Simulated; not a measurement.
# Magnetic state of Y2Mn2O7 from several starts

Wanted: the moments of Y2Mn2O7 and the energy of each order that was tried.

Method: PBEsol with U = 4 eV on Mn d; plane-wave spin-polarised DFT, collinear, default PAW files, self-consistent single point.

### 1. Set-up

The structure is cubic, space group Fd-3m (No. 227). Conventional cell: a = 9.910 Å, b = 9.910 Å, c = 9.910 Å, α = 90.00°, β = 90.00°, γ = 90.00°. Y has 8 O at 2.15 to 2.45 Å nearest. Mn has 6 O at 1.91 Å nearest. Nearest to O lie 2 Mn at 1.91 Å and 2 Y at 2.45 Å. Nearest to O lie 4 Y at 2.15 Å. Farther neighbours and most contacts between anions are not listed.

Coordinates:

```xyz
22
Lattice="0.0000 4.9550 4.9550 4.9550 0.0000 4.9550 4.9550 4.9550 0.0000" Properties=species:S:1:pos:R:3 pbc="T T T"
Y     1.2387    1.2387    1.2387
Y     1.2387    3.7162    3.7162
Y     3.7162    3.7162    1.2387
Y     3.7162    1.2387    3.7162
Mn    6.1937    6.1937    6.1937
Mn    6.1937    3.7162    3.7162
Mn    3.7162    3.7162    6.1937
Mn    3.7162    6.1937    3.7162
O     9.4429    7.4324    7.4324
O     4.9550    6.9655    4.9550
O     5.4219    7.4324    7.4324
O     4.9550    2.9444    4.9550
O     7.4324    9.4429    7.4324
O     4.9550    4.9550    6.9655
O     7.4324    5.4219    7.4324
O     4.9550    4.9550    2.9444
O     2.9444    4.9550    4.9550
O     7.4324    7.4324    9.4429
O     6.9655    4.9550    4.9550
O     7.4324    7.4324    5.4219
O     0.0000    0.0000    0.0000
O     2.4775    2.4775    2.4775
```

### 2. Order 1, typed as ferro ++++

The density is converged from the given moments; the state reached depends on that start.

All moments start parallel, the simplest order.

Contents of input.yaml:

```yaml
crystal:
  lattice:
    - [0.0, 4.95495, 4.95495]
    - [4.95495, 0.0, 4.95495]
    - [4.95495, 4.95495, 0.0]
  atoms:
    - { symbol: "Y", position: [0.125, 0.125, 0.125] }
    - { symbol: "Y", position: [0.625, 0.125, 0.125] }
    - { symbol: "Y", position: [0.125, 0.125, 0.625] }
    - { symbol: "Y", position: [0.125, 0.625, 0.125] }
    - { symbol: Mn, position: [0.625, 0.625, 0.625], spin: 4.5 }
    - { symbol: Mn, position: [0.125, 0.625, 0.625], spin: 4.5 }
    - { symbol: Mn, position: [0.625, 0.625, 0.125], spin: 4.5 }
    - { symbol: Mn, position: [0.625, 0.125, 0.625], spin: 4.5 }
    - { symbol: O, position: [0.54712, 0.95288, 0.95288] }
    - { symbol: O, position: [0.70288, 0.29712, 0.70288] }
    - { symbol: O, position: [0.95288, 0.54712, 0.54712] }
    - { symbol: O, position: [0.29712, 0.70288, 0.29712] }
    - { symbol: O, position: [0.95288, 0.54712, 0.95288] }
    - { symbol: O, position: [0.70288, 0.70288, 0.29712] }
    - { symbol: O, position: [0.54712, 0.95288, 0.54712] }
    - { symbol: O, position: [0.29712, 0.29712, 0.70288] }
    - { symbol: O, position: [0.70288, 0.29712, 0.29712] }
    - { symbol: O, position: [0.95288, 0.95288, 0.54712] }
    - { symbol: O, position: [0.29712, 0.70288, 0.70288] }
    - { symbol: O, position: [0.54712, 0.54712, 0.95288] }
    - { symbol: O, position: [0.0, 0.0, 0.0] }
    - { symbol: O, position: [0.25, 0.25, 0.25] }
magnetization:
  spin_polarized: true
kpoints:
  mp_grid: { grid: [4, 4, 4] }
hamiltonian:
  xc: pbesol
  hubbard: { sites: [{ species: Mn, l: d, u_eff: 4.0 }] }
scf:
  occupations: { method: fermi_dirac, width: 0.05 }
checkpoint:
  write: ground.run
  compress: false
  write_wavefunctions: false
  write_every: 100000
```

Started as:

```
> dft run input.yaml --threads 32 --pin off --max-ram 143360MiB --backend cuda --events-out ev --progress --plain --runs-dir out
```

Numbers of over 12 decimals in the logs are rounded to 6 here.

Log:

```text
Y: projections on atomic orbitals take those of the free atom [Ar 3d10] 4s2 4p6 4d1 5s2, of charge +0.00 (hamiltonian.pseudopotentials.projection_atoms); the dataset's partial waves leave at most 3.7e-6 of an orbital's norm unspanned inside its sphere
Mn: projections on atomic orbitals take those of the free atom [Ne] 3s2 3p6 3d5 4s2, of charge +0.00 (hamiltonian.pseudopotentials.projection_atoms); the dataset's partial waves leave at most 9.0e-7 of an orbital's norm unspanned inside its sphere
O: projections on atomic orbitals take those of the free atom [He] 2s2 2p4, of charge +0.00 (hamiltonian.pseudopotentials.projection_atoms); the dataset's partial waves leave at most 1.9e-8 of an orbital's norm unspanned inside its sphere
Engine: dft, aarch64-unknown-linux-gnu
Pseudopotentials: kind: paw
Pseudopotential: Y, paw, valence charge 11, recommended cutoff 420 eV (normal), Y.paw
Pseudopotential: Mn, paw, valence charge 15, recommended cutoff 420 eV (normal), Mn.paw
Pseudopotential: O, paw, valence charge 6, recommended cutoff 420 eV (normal), O.paw
Functional definition: PBEsol
  exchange = pbesol_x
  correlation = pbesol_c
device memory: the entry about to start is reckoned to put 14.4 GiB on a device that reports 182.5 GiB free
GPU FFT provider: cuFFT
GPU libraries: cuBLAS 13.8.1, cuFFT 12.4.0, cuSOLVER 12.3.2
GPU matrix products: emulated (plane waves: as basis.precision tells), large ones in fixed point in workspaces of 1.00 GiB
Crystal: 22 atoms, lattice volume = 243.303 Å³
Basis set: ecut = 420 eV, 4693 PW (Γ)
Bands: 125, of which v1, the nominal top of the filled ones, is band 94 counted from 1 (93 counted from 0)
Symmetry: 48 space group operations
Space group: Fd-3m (ITA 227), of the structure as read, at distance tolerance 6.2e-5 Å
Magnetic group: BNS 227.128 (UNI 1630), of the structure as read, at distance tolerance 6.2e-5 Å
k-points: 8 of 64
Non-local potential: Y, projectors of the file, l = 0: 3, l = 1: 2, l = 2: 2, l = 3: 1
Non-local potential: Mn, projectors of the file, l = 0: 3, l = 1: 2, l = 2: 3, l = 3: 1
Non-local potential: O, projectors of the file, l = 0: 2, l = 1: 2, l = 2: 1
PAW form: soft (Blöchl's): semilocal exchange-correlation on the pseudo side does not see the compensation charge
PAW frozen core: Y, regenerated for the run's functional, and the local potential with it (the file was generated under x = pbe(κ = 0.804, μ = 0.219515), c = pbe(β = 0.066725))
PAW frozen core: Mn, regenerated for the run's functional, and the local potential with it (the file was generated under x = pbe(κ = 0.804, μ = 0.219515), c = pbe(β = 0.066725))
PAW frozen core: O, regenerated for the run's functional, and the local potential with it (the file was generated under x = pbe(κ = 0.804, μ = 0.219515), c = pbe(β = 0.066725))
PAW one-centre angular grid: Y, 590 points (default); XC on 64 Gauss nodes
PAW one-centre angular grid: Mn, 590 points (default); XC on 64 Gauss nodes
PAW one-centre angular grid: O, 110 points (default); XC on 64 Gauss nodes
Initial density: superposition of atomic densities (chi_scale 0.1, normalization cell, long waves kept (reshape's long-wave potential 0.04 eV rms))
Starting moments: Σ|m| = 18 μB on 4 of 22 sites
Initial wavefunctions: pseudopotential atomic-orbital guess
GPU buffer pool allocated for 110592 grid points (all kernels)
GPU transforms: local potential and band sums: pruned to the plane-wave sphere, on 45×48×48
Functional: x = pbesol(κ = 0.804, μ = 0.123457), c = pbesol(β = 0.046)
SCF iter   1: F=—  HF=-38518.749054 eV  |F-HF|=—  |Δ(HF+E_count)|=         —  Δρ=6.54e-2 (↑5.79e-2 ↓6.54e-2)  dr2=2.44e1  dr2_m=2.31e0  M=12.331 μB ∫|m|=17.322 μB  β_m=0.30  ethr=3.10e-3  ⟨swp⟩=5.2  Hψ=6505  notcnv=0  defer=44
preconditioner: auto → Kerker (q_TF=auto, 2.614 Å⁻¹)  [metal: Δε(μ)=0.051 eV  Ē_g=13.539 eV  σ=0.050 eV  W_gap=0.24  n_scr=64 (ndim 8)  ℏωp=29.0 eV  f_vac=0.000  D(μ)=4.01/eV (n_scr^D=14)]
spin=Collinear: Kerker preconditioning applied to the charge; magnetization (m = ρ↑ − ρ↓) channel mixes plain (no charge-response kernel on spin).
SCF iter   2: F=—  HF=-38517.435901 eV  |F-HF|=—  |Δ(HF+E_count)|=    1.31e0  Δρ=4.16e-2 (↑4.16e-2 ↓3.42e-2)  dr2=4.64e0  dr2_m=2.31e0  M=12.001 μB ∫|m|=16.744 μB  β_m=0.30  ethr=3.10e-3  ⟨swp⟩=3.0  Hψ=4111  notcnv=0  defer=270
preconditioner: auto → Resta (q_TF=auto, 2.614 Å⁻¹)  ε∞=5.4  [insulator: Δε(μ)=0.369 eV  Ē_g=13.874 eV  σ=0.050 eV  W_gap=0.94  n_scr=64 (ndim 8)  ℏωp=29.0 eV  f_vac=0.000  D(μ)=0.07/eV (n_scr^D=0)  ε∞_Penn≈5.4]
spin=Collinear: Resta preconditioning applied to the charge; magnetization (m = ρ↑ − ρ↓) channel mixes plain (no charge-response kernel on spin).
SCF iter   3: F=—  HF=-38518.455385 eV  |F-HF|=—  |Δ(HF+E_count)|=    1.02e0  Δρ=3.25e-2 (↑3.25e-2 ↓2.56e-2)  dr2=2.60e0  dr2_m=1.39e0  M=12.000 μB ∫|m|=16.421 μB  β_m=0.30  ethr=2.47e-3  ⟨swp⟩=2.0  Hψ=2509  notcnv=0  defer=282
SCF iter   4: F=—  HF=-38518.915750 eV  |F-HF|=—  |Δ(HF+E_count)|=   4.60e-1  Δρ=2.02e-2 (↑1.67e-2 ↓2.02e-2)  dr2=2.23e-1  dr2_m=6.99e-1  M=12.000 μB ∫|m|=16.202 μB  β_m=0.30  ethr=1.38e-3  ⟨swp⟩=3.4  Hψ=4335  notcnv=0  defer=276
SCF iter   5: F=—  HF=-38519.331155 eV  |F-HF|=—  |Δ(HF+E_count)|=   4.15e-1  Δρ=2.02e-2 (↑2.02e-2 ↓1.31e-2)  dr2=2.21e-1  dr2_m=5.84e-1  M=12.000 μB ∫|m|=15.832 μB  β_m=0.30  ethr=1.18e-4  ⟨swp⟩=2.3  Hψ=3469  notcnv=0  defer=272
SCF iter   6: F=—  HF=-38519.580502 eV  |F-HF|=—  |Δ(HF+E_count)|=   2.49e-1  Δρ=1.38e-2 (↑1.38e-2 ↓1.12e-2)  dr2=3.76e-2  dr2_m=3.41e-1  M=12.000 μB ∫|m|=15.656 μB  β_m=0.30  ethr=1.17e-4  ⟨swp⟩=2.5  Hψ=2776  notcnv=0  defer=268
SCF iter   7: F=—  HF=-38519.753003 eV  |F-HF|=—  |Δ(HF+E_count)|=   1.73e-1  Δρ=1.15e-2 (↑7.10e-3 ↓1.15e-2)  dr2=5.88e-2  dr2_m=1.87e-1  M=12.000 μB ∫|m|=15.524 μB  β_m=0.30  ethr=2.00e-5  ⟨swp⟩=2.4  Hψ=3484  notcnv=0  defer=268
SCF iter   8: F=—  HF=-38519.838972 eV  |F-HF|=—  |Δ(HF+E_count)|=   8.60e-2  Δρ=8.57e-3 (↑8.57e-3 ↓8.03e-3)  dr2=9.58e-4  dr2_m=1.53e-1  M=12.000 μB ∫|m|=15.330 μB  β_m=0.30  ethr=2.00e-5  ⟨swp⟩=2.1  Hψ=2981  notcnv=0  defer=268
SCF iter   9: F=—  HF=-38519.904019 eV  |F-HF|=—  |Δ(HF+E_count)|=   6.50e-2  Δρ=7.55e-3 (↑7.55e-3 ↓6.54e-3)  dr2=2.44e-3  dr2_m=1.10e-1  M=12.000 μB ∫|m|=15.187 μB  β_m=0.30  ethr=5.09e-7  ⟨swp⟩=2.4  Hψ=3427  notcnv=0  defer=268
SCF iter  10: F=—  HF=-38519.946619 eV  |F-HF|=—  |Δ(HF+E_count)|=   4.26e-2  Δρ=6.05e-3 (↑6.05e-3 ↓5.71e-3)  dr2=2.73e-4  dr2_m=7.71e-2  M=12.000 μB ∫|m|=15.068 μB  β_m=0.30  ethr=5.09e-7  ⟨swp⟩=2.5  Hψ=3614  notcnv=0  defer=267
Mixer restart at iter 10: flushing history
spin-set hold released at iteration 10 (site moments contracting): the magnetisation degrees of freedom join the quasi-Newton model from the next iteration; the mixer history was flushed
SCF iter  11: F=—  HF=-38519.975673 eV  |F-HF|=—  |Δ(HF+E_count)|=   2.91e-2  Δρ=5.47e-3 (↑5.47e-3 ↓4.71e-3)  dr2=1.31e-3  dr2_m=5.77e-2  M=12.000 μB ∫|m|=14.960 μB  β_m=0.39  ethr=1.45e-7  ⟨swp⟩=2.4  Hψ=3422  notcnv=0  defer=267
SCF iter  12: F=—  HF=-38520.035504 eV  |F-HF|=—  |Δ(HF+E_count)|=   5.98e-2  Δρ=3.24e-3 (↑8.93e-4 ↓3.24e-3)  dr2=1.26e-2  dr2_m=9.21e-3  M=12.000 μB ∫|m|=14.605 μB  β_m=0.49  ethr=1.45e-7  ⟨swp⟩=3.4  Hψ=4441  notcnv=0  defer=272
SCF iter  13: F=—  HF=-38520.045071 eV  |F-HF|=—  |Δ(HF+E_count)|=   9.57e-3  Δρ=1.05e-3 (↑1.05e-3 ↓9.28e-4)  dr2=1.44e-4  dr2_m=2.13e-3  M=12.000 μB ∫|m|=14.356 μB  β_m=0.75  ethr=1.45e-7  ⟨swp⟩=2.9  Hψ=3975  notcnv=0  defer=270
SCF iter  14: F=—  HF=-38520.046512 eV  |F-HF|=—  |Δ(HF+E_count)|=   1.44e-3  Δρ=3.78e-4 (↑1.88e-4 ↓3.78e-4)  dr2=2.92e-4  dr2_m=1.33e-4  M=12.000 μB ∫|m|=14.293 μB  β_m=0.87  ethr=7.67e-8  ⟨swp⟩=2.5  Hψ=3331  notcnv=0  defer=270
SCF iter  15: F=—  HF=-38520.046561 eV  |F-HF|=—  |Δ(HF+E_count)|=   4.82e-5  Δρ=7.34e-5 (↑7.34e-5 ↓2.35e-5)  dr2=1.28e-5  dr2_m=2.83e-6  M=12.000 μB ∫|m|=14.274 μB  β_m=0.79  ethr=7.67e-8  ⟨swp⟩=2.1  Hψ=2704  notcnv=0  defer=270
SCF iter  16: F=—  HF=-38520.046557 eV  |F-HF|=—  |Δ(HF+E_count)|=   3.04e-6  Δρ=2.09e-5 (↑1.84e-5 ↓2.09e-5)  dr2=1.40e-6  dr2_m=3.35e-7  M=12.000 μB ∫|m|=14.275 μB  β_m=0.88  ethr=6.80e-9  ⟨swp⟩=2.0  Hψ=3261  notcnv=0  defer=277
SCF iter  17: F=—  HF=-38520.046558 eV  |F-HF|=—  |Δ(HF+E_count)|=   5.01e-7  Δρ=1.63e-5 (↑1.63e-5 ↓8.53e-6)  dr2=1.14e-6  dr2_m=6.37e-8  M=12.000 μB ∫|m|=14.274 μB  β_m=0.87  ethr=7.47e-10  ⟨swp⟩=2.0  Hψ=2749  notcnv=0  defer=277
SCF iter  18: F=-38520.046558 eV  HF=-38520.046558 eV  |F-HF|=8.19e-8  |Δ(HF+E_count)|=   1.31e-7  Δρ=4.54e-6 (↑4.54e-6 ↓2.97e-6)  dr2=9.83e-8  dr2_m=3.65e-9  M=12.000 μB ∫|m|=14.274 μB  ethr=5.32e-11  ⟨swp⟩=1.3  Hψ=4598  notcnv=0
SCF 1 converged in 18 iterations: F = -38520.046558 eV  dr2 = 9.83e-8
  greatest PAW one-centre occupation: 1.000 electrons in one spin orbital (limit 2), on the Mn atom at site 4 (counted from 0), in its partial waves of l = 0
SCF converged after 18 iterations
Magnetization: 12.0000 μB (100.0000 up, 88.0000 down)
Absolute magnetization: 14.3107 μB (∫|ρ↑−ρ↓|, with the PAW one-centre terms)
Spin contamination: 0.5207 ħ² per cell (⟨S²⟩ above its minimum at these occupations)
Per-site moments (μB) at R_I (Å): [(0.00858458, 0.885042), (0.00858458, 0.885042), (0.00858458, 0.885042), (0.00858458, 0.885042), (2.766899, 0.789654), (2.766899, 0.789654), (2.766899, 0.789654), (2.766899, 0.789654), (-0.072764, 0.789654), (-0.072764, 0.789654), (-0.072764, 0.789654), (-0.072764, 0.789654), (-0.072764, 0.789654), (-0.072764, 0.789654), (-0.072764, 0.789654), (-0.072764, 0.789654), (-0.072764, 0.789654), (-0.072764, 0.789654), (-0.072764, 0.789654), (-0.072764, 0.789654), (-0.00532865, 0.885042), (-0.00532865, 0.885042)]
Free energy (F): -38520.046558 eV
Harris-Foulkes:  -38520.046558 eV  (|F-HF|=8.19e-8)
Internal energy: -38520.046557 eV  (E = F + TS)
E sigma→0 (E₀):  -38520.046557 eV
Entropy (-TS):   -0.000001 eV (-0.000 meV/atom)
Fermi energy:    10.638009 eV
--- Per-component energies (eV) ---
  E_band       = -1436.534100
  E_kinetic    = 4871.758947
  E_local      = -15704.281783  (includes V_loc(G=0)·N_el)
  E_nonlocal   = 1832.992499
  E_hartree    = 6069.899540
  E_xc         = -2166.279741
  E_vxc        = -2692.726977  (∫ρ·V_xc dr)
  E_hubbard    = 9.742978  (on-site DFT+U / exact-exchange correction)
  E_vhub       = -20.411767  (the Hubbard potential's part of the band-sum identity)
  E_paw        = -18284.475739  (= ΣΔE_a)
  E_vpaw       = -1863.695596  (= ΣTr[D̂ρ^β])
  E_aug_tail   = 0.034324  (compensation charges beyond the density's cutoff)
  E_ewald      = -15151.205305
  E_core_change = 1.767723  (= ΣΔE_core)
  E_smearing   = -0.000001  (= −TS)
  E_closure    = -0.000000  (closes the sum)
  Σ components = -38520.046558   (vs F -38520.046558, Δ=0.00e0)
Occupation matrices written to <dir>
```

Run time: 2.3 s. Hardware: 1 × NVIDIA GB200 with 32 threads of Arm Neoverse V2, shared host; peak memory 1.3 GiB; 11 s of CPU time.

The column dr2 measures how far the density is from self-consistency, as an energy; F and HF (Harris–Foulkes) agree once it is small.

Site moment by atom:

```csv
atom,site moment (μB)
Y1,0.01
Y2,0.01
Y3,0.01
Y4,0.01
Mn5,2.77
Mn6,2.77
Mn7,2.77
Mn8,2.77
O9,-0.07
O10,-0.07
O11,-0.07
O12,-0.07
O13,-0.07
O14,-0.07
O15,-0.07
O16,-0.07
O17,-0.07
O18,-0.07
O19,-0.07
O20,-0.07
O21,-0.01
O22,-0.01
```

The run ends ferromagnetic, with moments up to 2.77 μB.

(Continued in part 2 of 2.)

[Logs and program files are shortened in this print: banners, set-up blocks, solver, clock and traceback lines can be left out without a mark of their own.]

[Logs are printed without paths, hosts, clocks, repeated set-up lines and the standing remarks that a program may print on its own settings, such as how far it seeks lower states.]

[Hosts, paths, dates, database ids (printed as entryN), source tags and the programs' standing remarks are cut or masked in the printed files.]

[Where a cell is said to come from a database of computed structures, the database is the Materials Project.]
